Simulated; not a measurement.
# The vacancy V_O in SrO (Fm-3m) at charge 0

Wanted: the geometry of V_O at charge 0 in SrO (Fm-3m), and the states that it brings. We take a cell of 24 host atoms with 1 O taken out.

Main program and level: unnamed code; plane-wave PAW DFT, r2SCAN; relaxation and single points of a defect supercell.

**1. The starting structure**

The cell holds 23 atoms: 12 Sr and 11 O. Cell: a = 7.298 Å, b = 7.298 Å, c = 10.947 Å, α = 60.0°, β = 60.0°, γ = 60.0°. It derives from SrO (space group Fm-3m). Nearest the centre at fractional (0.500, 0.500, 0.667): Sr15 at 2.58 Å, Sr11 at 2.58 Å, Sr5 at 2.58 Å, Sr9 at 2.58 Å, Sr21 at 2.58 Å, Sr17 at 2.58 Å, O14 at 3.65 Å, O6 at 3.65 Å.

As a file:

```xyz
23
Lattice="0.0000 5.1603 5.1603 5.1603 0.0000 5.1603 7.7404 7.7404 0.0000" Properties=species:S:1:pos:R:3 pbc="T T T"
Sr    2.5801    2.5801    2.5801
O     0.0000    0.0000    0.0000
Sr    5.1603    5.1603    2.5801
O     2.5801    2.5801    0.0000
Sr    7.7404    7.7404    2.5801
O     5.1603    5.1603    0.0000
Sr    5.1603    2.5801    5.1603
O     2.5801    0.0000    2.5801
Sr    7.7404    5.1603    5.1603
O     5.1603    2.5801    2.5801
Sr   10.3205    7.7404    5.1603
O     7.7404    5.1603    2.5801
Sr    2.5801    5.1603    5.1603
O     0.0000    2.5801    2.5801
Sr    5.1603    7.7404    5.1603
O     2.5801    5.1603    2.5801
Sr    7.7404   10.3205    5.1603
O     5.1603    7.7404    2.5801
Sr    5.1603    5.1603    7.7404
O     2.5801    2.5801    5.1603
Sr    7.7404    7.7404    7.7404
O     5.1603    5.1603    5.1603
Sr   10.3205   10.3205    7.7404
```

Known beforehand: the electronic dielectric constant, 3.86, and the static one, 21.43, computed on the host (DFPT, PBEsol, on the r2SCAN cell), and a cell off the functional's own equilibrium shifts the ionic part.

The cell's shortest repeat is 7.3 Å.

**2. Relaxation, r2SCAN**

Each atom starts 0.05 Å or so off its site in a random direction: a symmetric start keeps its symmetry, and would miss off-centre moves and Jahn–Teller distortions. Forces are taken at one point at (¼, ¼, ¼).

q0.relax/input.yaml

```yaml
crystal:
  lattice:
    - [0.0, 2.58013597, 2.58013597]
    - [2.58013597, 0.0, 2.58013597]
    - [2.58013597, 2.58013597, 0.0]
  atoms:
    - { symbol: Sr, position: [0.5, 0.5, 0.5] }
    - { symbol: O, position: [0.0, 0.0, 0.0] }
  supercell: [2, 2, 3]
  defects: [{ vacancy: 23 }]
basis:
  ecutwfc: 500
  xc_grid: 2
hamiltonian:
  xc: r2scan
  pseudopotentials: { kind: paw, paw: { folder: soft_1 } }
kpoints:
  mp_grid: { grid: [1, 1, 1], shift: [0.25, 0.25, 0.25] }
scf:
  occupations: { method: fixed }
  max_iter: 100
output:
  forces: true
  charged_corrections: { epsilon: 3.86, static_epsilon: 21.43 }
relax:
  f_tol: 0.02
  max_steps: 80
  random_displacement: { amplitude: 0.05, seed: 5336 }
checkpoint:
  write: "../q0.relax.run"
  compress: false
  write_wavefunctions: true
  write_every: 100000
```

The run is started by

```sh
$ dft run input.yaml --threads 4 --pin off --max-ram 7536MiB --backend cpu --events-out ev --progress --plain --runs-dir out
```

Numbers of over 12 decimals in the logs are rounded to 6 here.

Log:

```text
[... repeated set-up lines and file paths are left out, and long positions are rounded to six places ...]
Engine: dft, aarch64-unknown-linux-gnu
Pseudopotentials: kind: paw
Pseudopotential: Sr, paw, valence charge 10, recommended cutoff 500 eV (meta_gga), soft_1/Sr.paw
Pseudopotential: O, paw, valence charge 6, recommended cutoff 500 eV (meta_gga), soft_1/O.paw
Functional definition: r2SCAN
  parameter k0 = 0.174
  parameter k1 = 0.065
  parameter a1 = 4.9479
  exchange = r2scan_x(k0 = k0, k1 = k1, a1 = a1)
  correlation = r2scan_c
Crystal: 23 atoms, lattice volume = 412.229 Å³
Basis set: ecut = 500 eV, 10419 PW (Γ), exchange–correlation on 108×108×160 points (8 copies of the dense FFT grid, shifted against one another)
Bands: 116, of which v1, the nominal top of the filled ones, is band 93 counted from 1 (92 counted from 0)
Symmetry: 1 space group operations
k-points: 1
Non-local potential: Sr, projectors of the file, l = 0: 3, l = 1: 2, l = 2: 2
Non-local potential: O, projectors of the file, l = 0: 2, l = 1: 2, l = 2: 1
PAW form: soft (Blöchl's): semilocal exchange-correlation on the pseudo side does not see the compensation charge
PAW frozen core: Sr, regenerated for the run's functional (the file was generated under x = pbe(κ = 0.804, μ = 0.219515), c = pbe(β = 0.066725))
PAW frozen core: O, regenerated for the run's functional (the file was generated under x = pbe(κ = 0.804, μ = 0.219515), c = pbe(β = 0.066725))
PAW one-centre angular grid: Sr, 302 points (default); XC on 160 Gauss nodes
PAW one-centre angular grid: O, 302 points (default); XC on 160 Gauss nodes
Initial density: superposition of atomic densities (chi_scale 0.1, normalization cell, long waves kept (reshape's long-wave potential 0.38 eV rms))
Initial wavefunctions: pseudopotential atomic-orbital guess
Functional: x = r2scan, c = r2scan; τ floored in thin density (d = 2e-4 eV/Å³)
SCF iter   1: F=—  HF=-48953.702271 eV  |F-HF|=—  |Δ(HF+E_count)|=         —  Δρ=8.25e-2  dr2=2.68e1  dr2_τ=8.96e-1  ethr=3.10e-3  ⟨swp⟩=11.0  Hψ=702  notcnv=0  defer=19
preconditioner: auto → Resta (q_TF=auto, 2.389 Å⁻¹)  ε∞=3.2  [insulator: Δε(μ)=1.788 eV  Ē_g=15.547 eV  n_scr=88 (ndim 8)  ℏωp=23.3 eV  f_vac=0.000  ε∞_Penn≈3.2]
SCF iter   2: F=—  HF=-48951.850347 eV  |F-HF|=—  |Δ(HF+E_count)|=    1.85e0  Δρ=3.54e-2  dr2=6.11e0  dr2_τ=9.63e-1  ethr=3.10e-3  ⟨swp⟩=4.0  Hψ=260  notcnv=0  defer=17
SCF iter   3: F=—  HF=-48951.362268 eV  |F-HF|=—  |Δ(HF+E_count)|=   4.88e-1  Δρ=1.57e-2  dr2=1.33e0  dr2_τ=4.60e-2  ethr=3.10e-3  ⟨swp⟩=2.0  Hψ=156  notcnv=0  defer=19
SCF iter   4: F=—  HF=-48951.758308 eV  |F-HF|=—  |Δ(HF+E_count)|=   3.96e-1  Δρ=3.97e-3  dr2=6.13e-2  dr2_τ=7.76e-3  ethr=7.14e-4  ⟨swp⟩=5.0  Hψ=224  notcnv=0  defer=21
SCF iter   5: F=—  HF=-48951.768942 eV  |F-HF|=—  |Δ(HF+E_count)|=   1.06e-2  Δρ=2.23e-3  dr2=1.70e-2  dr2_τ=1.89e-3  ethr=3.29e-5  ⟨swp⟩=4.0  Hψ=189  notcnv=0  defer=21
SCF iter   6: F=—  HF=-48951.766322 eV  |F-HF|=—  |Δ(HF+E_count)|=   2.62e-3  Δρ=6.24e-4  dr2=1.13e-3  dr2_τ=1.51e-4  ethr=9.16e-6  ⟨swp⟩=3.0  Hψ=186  notcnv=0  defer=21
SCF iter   7: F=—  HF=-48951.767043 eV  |F-HF|=—  |Δ(HF+E_count)|=   7.21e-4  Δρ=1.43e-4  dr2=5.91e-5  dr2_τ=7.73e-6  ethr=6.05e-7  ⟨swp⟩=2.0  Hψ=199  notcnv=0  defer=21
SCF iter   8: F=-48951.767054 eV  HF=-48951.767061 eV  |F-HF|=6.37e-6  |Δ(HF+E_count)|=   1.75e-5  Δρ=5.22e-5  dr2=9.16e-6  dr2_τ=9.98e-7  ethr=5.38e-9  ⟨swp⟩=7.0  Hψ=435  notcnv=0
SCF 1 converged in 8 iterations: F = -48951.767054 eV  dr2 = 9.16e-6
  greatest PAW one-centre occupation: 0.989 electrons in one spin orbital (limit 2), on the Sr atom at site 10 (counted from 0), in its partial waves of l = 0
relax step   1: F+E_penalty+E_count = -48951.76705433 eV  Δ(F+E_penalty+E_count) = +0.000e0 eV  max|allowed force component| = 1.079e0 eV/Å  Δτ_max = 0.0000 Å  (8 SCF iters, dr2 threshold 1.00e-5 eV, accepted)
[... the SCF cycles and remarks between the steps are left out from here to the last step ...]
relax step   2: F+E_penalty+E_count = -48951.76341268 eV  Δ(F+E_penalty+E_count) = +3.642e-3 eV  max|allowed force component| = 1.299e0 eV/Å  Δτ_max = 0.1949 Å  (7 SCF iters, dr2 threshold 7.28e-5 eV, rejected (line search))
relax step   3: F+E_penalty+E_count = -48952.12406846 eV  Δ(F+E_penalty+E_count) = -3.570e-1 eV  max|allowed force component| = 8.455e-2 eV/Å  Δτ_max = 0.0975 Å  (8 SCF iters, accepted)
relax step   4: F+E_penalty+E_count = -48952.11462015 eV  Δ(F+E_penalty+E_count) = +9.448e-3 eV  max|allowed force component| = 1.336e-1 eV/Å  Δτ_max = 0.0512 Å  (8 SCF iters, dr2 threshold 4.47e-7 eV, rejected (line search))
relax step   5: F+E_penalty+E_count = -48952.12973117 eV  Δ(F+E_penalty+E_count) = -5.663e-3 eV  max|allowed force component| = 2.467e-2 eV/Å  Δτ_max = 0.0175 Å  (8 SCF iters, accepted)
SCF iter   1: F=—  HF=-48952.127121 eV  |F-HF|=—  |Δ(HF+E_count)|=         —  Δρ=6.24e-4  dr2=9.88e-4  dr2_τ=1.87e-2  ethr=5.11e-6  ⟨swp⟩=7.0  Hψ=288  notcnv=0  defer=21
SCF iter   2: F=—  HF=-48952.130139 eV  |F-HF|=—  |Δ(HF+E_count)|=   3.02e-3  Δρ=2.89e-4  dr2=2.27e-4  dr2_τ=2.43e-5  ethr=5.31e-7  ⟨swp⟩=2.0  Hψ=219  notcnv=0  defer=21
SCF iter   3: F=—  HF=-48952.130127 eV  |F-HF|=—  |Δ(HF+E_count)|=   1.17e-5  Δρ=1.24e-4  dr2=5.11e-5  dr2_τ=7.20e-6  ethr=1.22e-7  ⟨swp⟩=2.0  Hψ=160  notcnv=0  defer=21
SCF iter   4: F=—  HF=-48952.130532 eV  |F-HF|=—  |Δ(HF+E_count)|=   4.05e-4  Δρ=3.73e-5  dr2=4.55e-6  dr2_τ=6.76e-7  ethr=2.75e-8  ⟨swp⟩=2.0  Hψ=178  notcnv=0  defer=21
SCF iter   5: F=—  HF=-48952.130535 eV  |F-HF|=—  |Δ(HF+E_count)|=   2.86e-6  Δρ=1.04e-5  dr2=3.29e-7  dr2_τ=4.52e-8  ethr=2.44e-9  ⟨swp⟩=2.0  Hψ=177  notcnv=0  defer=21
SCF iter   6: F=-48952.130535 eV  HF=-48952.130535 eV  |F-HF|=4.76e-9  |Δ(HF+E_count)|=   2.40e-7  Δρ=3.17e-6  dr2=2.74e-8  dr2_τ=3.21e-9  ethr=5.38e-11  ⟨swp⟩=6.0  Hψ=434  notcnv=0
SCF 6 converged in 6 iterations: F = -48952.130535 eV  dr2 = 2.74e-8
relax step   6: F+E_penalty+E_count = -48952.13053508 eV  Δ(F+E_penalty+E_count) = -8.039e-4 eV  max|allowed force component| = 1.423e-2 eV/Å  Δτ_max = 0.0109 Å  (6 SCF iters, accepted)
NSCF: frozen V_eff on 1 k-points
the band table was solved once a step of the walk had ended and its energy, with any forces and stress, was formed, with the checks that follow a solve (756 applications of the Hamiltonian). They found nothing against the state; [...]
iter 1 solved again at ethr=1.48e-11 eV; its pass at ethr=3.10e-3 eV (dr2=2.75e-8 eV) is discarded
SCF iter   1: F=—  HF=-48952.130535 eV  |F-HF|=—  |Δ(HF+E_count)|=         —  Δρ=3.17e-6  dr2=2.74e-8  dr2_τ=3.21e-9  ethr=1.48e-11  ⟨swp⟩=1.0  Hψ=325  notcnv=0
SCF iter   2: F=-48952.130535 eV  HF=-48952.130535 eV  |F-HF|=2.31e-9  |Δ(HF+E_count)|=   3.64e-9  Δρ=1.50e-6  dr2=5.87e-9  dr2_τ=1.09e-9  ethr=1.47e-11  ⟨swp⟩=4.0  Hψ=328  notcnv=0
SCF 7 converged in 2 iterations: F = -48952.130535 eV  dr2 = 5.87e-9
NSCF: frozen V_eff on 1 k-points
the band table was solved once a step of the walk had ended and its energy, with any forces and stress, was formed, with the checks that follow a solve (534 applications of the Hamiltonian). They found nothing against the state; [...]
SCF converged after 2 iterations
Free energy (F): -48952.130535 eV
Harris-Foulkes:  -48952.130535 eV  (|F-HF|=2.31e-9)
Internal energy: -48952.130535 eV  (E = F + TS)
E sigma→0 (E₀):  -48952.130535 eV
Fermi energy:    10.353252 eV
--- Per-component energies (eV) ---
  E_band       = -892.777292
  E_kinetic    = 4697.691017
  E_local      = -10761.931679  (includes V_loc(G=0)·N_el)
  E_nonlocal   = 3361.635845
  E_hartree    = 2922.210921
  E_xc         = -2784.055880
  E_vxc        = -3204.227510  (∫ρ·V_xc dr)
  E_paw        = -34351.799025  (= ΣΔE_a)
  E_vpaw       = -1012.964658  (= ΣTr[D̂ρ^β])
  E_aug_tail   = 0.003065  (compensation charges beyond the density's cutoff)
  E_vtau       = 182.595468  (kinetic-family band-sum trace: ∫τ·v_τ [+ j·A + Jᵃ·Aᵃ] dr)
  E_ewald      = -12033.781013
  E_core_change = -2.103787  (= ΣΔE_core)
  E_smearing   = -0.000000  (= −TS)
  E_closure    = 0.000000  (closes the sum)
  Σ components = -48952.130535   (vs F -48952.130535, Δ=0.00e0)
--- Forces (eV/Å), atoms counted from 1 ---
  atom   1  Sr    -0.00353728    -0.00150370    -0.00115076
  atom   2  O      0.00340293     0.00245775    -0.01378499
  atom   3  Sr    -0.00037715    -0.00549495     0.00066841
  atom   4  O      0.00338567    -0.00320036     0.01424517
  atom   5  Sr    -0.00209295    -0.00147884     0.00639128
  atom   6  O     -0.00254182    -0.00017285     0.00104003
  atom   7  Sr     0.00017363     0.00201513    -0.00061179
  atom   8  O      0.00155203    -0.00213514    -0.00213968
  atom   9  Sr    -0.00084797     0.00018630    -0.00226026
  atom  10  O     -0.00383578     0.00121793     0.00097848
  atom  11  Sr    -0.00194054    -0.00051351     0.00353077
  atom  12  O      0.00113464    -0.00133669     0.00001367
  atom  13  Sr     0.00312450     0.00289301    -0.00133033
  atom  14  O     -0.00091964    -0.00043489    -0.00199023
  atom  15  Sr    -0.00226089     0.00000832    -0.00480929
  atom  16  O      0.00090181    -0.00004418     0.00498562
  atom  17  Sr     0.00167780     0.00008642     0.00340004
  atom  18  O     -0.00078609     0.00079528     0.00118560
  atom  19  Sr     0.00300515     0.00465682    -0.00474316
  atom  20  O      0.00226204     0.00037158    -0.00125107
  atom  21  Sr     0.00076556     0.00118101    -0.00596299
  atom  22  O     -0.00356327    -0.00238604     0.00298934
  atom  23  Sr     0.00276470     0.00393633     0.00082641
  max |Σ_I F_I| component: 1.45e-3 eV/Å
--- Band table (eV) ---
  k-point 0: bands = ["-26.0477", "-25.9881", "-25.9616", "-25.9485", [... 108 left out ...] "15.1463", "15.3397", "15.3948", "15.4612"]
--- Relaxed structure (6 steps of the walk, 4 accepted, 0 SCFs on fresh bases) ---
  F+E_penalty+E_count = -48952.13053508 eV   max|allowed force component| = 1.423e-2 eV/Å
  atoms:
    - { symbol: Sr, position: [0.251614, 0.252022, 0.164333] }
    - { symbol: O, position: [-0.000569, -0.000264, 0.000768] }
    - { symbol: Sr, position: [0.247819, 0.247937, 0.502077] }
    - { symbol: O, position: [0.000385, 0.000516, 0.332173] }
    - { symbol: Sr, position: [0.244893, 0.245234, 0.837502] }
    - { symbol: O, position: [-0.000250, 0.000182, 0.666543] }
    - { symbol: Sr, position: [0.252358, 0.747696, 0.166501] }
    - { symbol: O, position: [-0.001324, 0.499879, 0.001303] }
    - { symbol: Sr, position: [0.245234, 0.755794, 0.493818] }
    - { symbol: O, position: [0.000975, 0.500558, 0.331769] }
    - { symbol: Sr, position: [0.244159, 0.754760, 0.839228] }
    - { symbol: O, position: [-0.000113, 0.500097, 0.666520] }
    - { symbol: Sr, position: [0.747360, 0.252717, 0.166429] }
    - { symbol: O, position: [0.499610, -0.001038, 0.001306] }
    - { symbol: Sr, position: [0.755524, 0.245674, 0.493761] }
    - { symbol: O, position: [0.500048, 0.001322, 0.331767] }
    - { symbol: Sr, position: [0.754467, 0.244491, 0.839146] }
    - { symbol: O, position: [0.499808, 0.000155, 0.666528] }
    - { symbol: Sr, position: [0.748055, 0.748503, 0.168619] }
    - { symbol: O, position: [0.499758, 0.499998, 0.000517] }
    - { symbol: Sr, position: [0.754818, 0.755127, 0.495494] }
    - { symbol: O, position: [0.499974, 0.500253, 0.332536] }
    - { symbol: Sr, position: [0.751929, 0.752302, 0.830927] }
```

Run time: 30 s. Hardware: 4 threads of Arm Neoverse V1, shared host; peak memory 0.78 GiB.

Relaxation path:

```
step  energy less that of the first step (eV)  largest force component (eV/Å)
   1                                   0.0000                          1.0790
   2                                   0.0036                          1.2991
   3                                  -0.3570                          0.0845
   4                                  -0.3476                          0.1336
   5                                  -0.3627                          0.0247
   6                                  -0.3635                          0.0142
```

Relaxation steps 2, 4 were tried and not accepted.

The atoms that moved most (Å, from the sites as typed, ahead of the random displacement, the mean shift of all atoms taken out):

| atom | dx | dy | dz | length |
| --- | --- | --- | --- | --- |
| Sr11 | 0.071 | 0.018 | -0.006 | 0.073 |
| Sr9 | -0.018 | -0.070 | 0.005 | 0.073 |
| Sr15 | -0.070 | -0.018 | 0.006 | 0.073 |
| Sr17 | 0.017 | 0.070 | -0.005 | 0.072 |
| Sr21 | -0.008 | -0.008 | 0.051 | 0.052 |
| Sr5 | 0.008 | 0.008 | -0.051 | 0.052 |
| Sr3 | 0.006 | 0.007 | -0.022 | 0.024 |
| Sr23 | -0.006 | -0.007 | 0.022 | 0.024 |

The relaxed structure:

```xyz
23
Lattice="0.0000 5.1603 5.1603 5.1603 0.0000 5.1603 7.7404 7.7404 0.0000" Properties=species:S:1:pos:R:3 pbc="T T T"
Sr    2.5725    2.5704    2.5989
O     0.0046    0.0030   -0.0043
Sr    5.1657    5.1651    2.5582
O     2.5738    2.5731    0.0046
Sr    7.7481    7.7463    2.5292
O     5.1603    5.1580   -0.0004
Sr    5.1471    2.5910    5.1605
O     2.5896    0.0033    2.5727
Sr    7.7225    5.0878    5.1656
O     5.1510    2.5731    2.5881
Sr   10.3907    7.7559    5.1547
O     7.7398    5.1585    2.5801
Sr    2.5923    5.1448    5.1607
O     0.0048    2.5882    2.5728
Sr    5.0897    7.7206    5.1665
O     2.5748    5.1484    2.5872
Sr    7.7570   10.3886    5.1549
O     5.1600    7.7383    2.5799
Sr    5.1677    5.1654    7.7226
O     2.5841    2.5829    5.1590
Sr    7.7320    7.7304    7.7917
O     5.1554    5.1540    5.1614
Sr   10.3138   10.3119    7.7622
```

The largest force component ends at 0.0142 eV/Å, within the tolerance of 0.02 eV/Å. The energy fell by 0.36 eV, counted from the randomly displaced start.

The atoms nearest to the centre after the run:

```csv
atom,distance (Å)
Sr5,2.631
Sr21,2.631
Sr17,2.648
Sr11,2.650
Sr15,2.651
Sr9,2.653
O6,3.647
O12,3.648
O18,3.649
O20,3.654
O22,3.657
O14,3.660
O8,3.661
O10,3.661
O16,3.662
```

[end of part 1 of 2]

[Logs are printed without paths, hosts, clocks, repeated set-up lines and the standing remarks that a program may print on its own settings, such as how far it seeks lower states.]

[Hosts, paths, dates, database ids (printed as entryN), source tags and the programs' standing remarks are cut or masked in the printed files.]

[A defect's name tells the site on which it was built; relaxed atoms can leave that site.]

[For some hosts the program warned that the k-mesh of the response run may be too coarse for force constants and the static dielectric constant; such warnings are not shown here.]
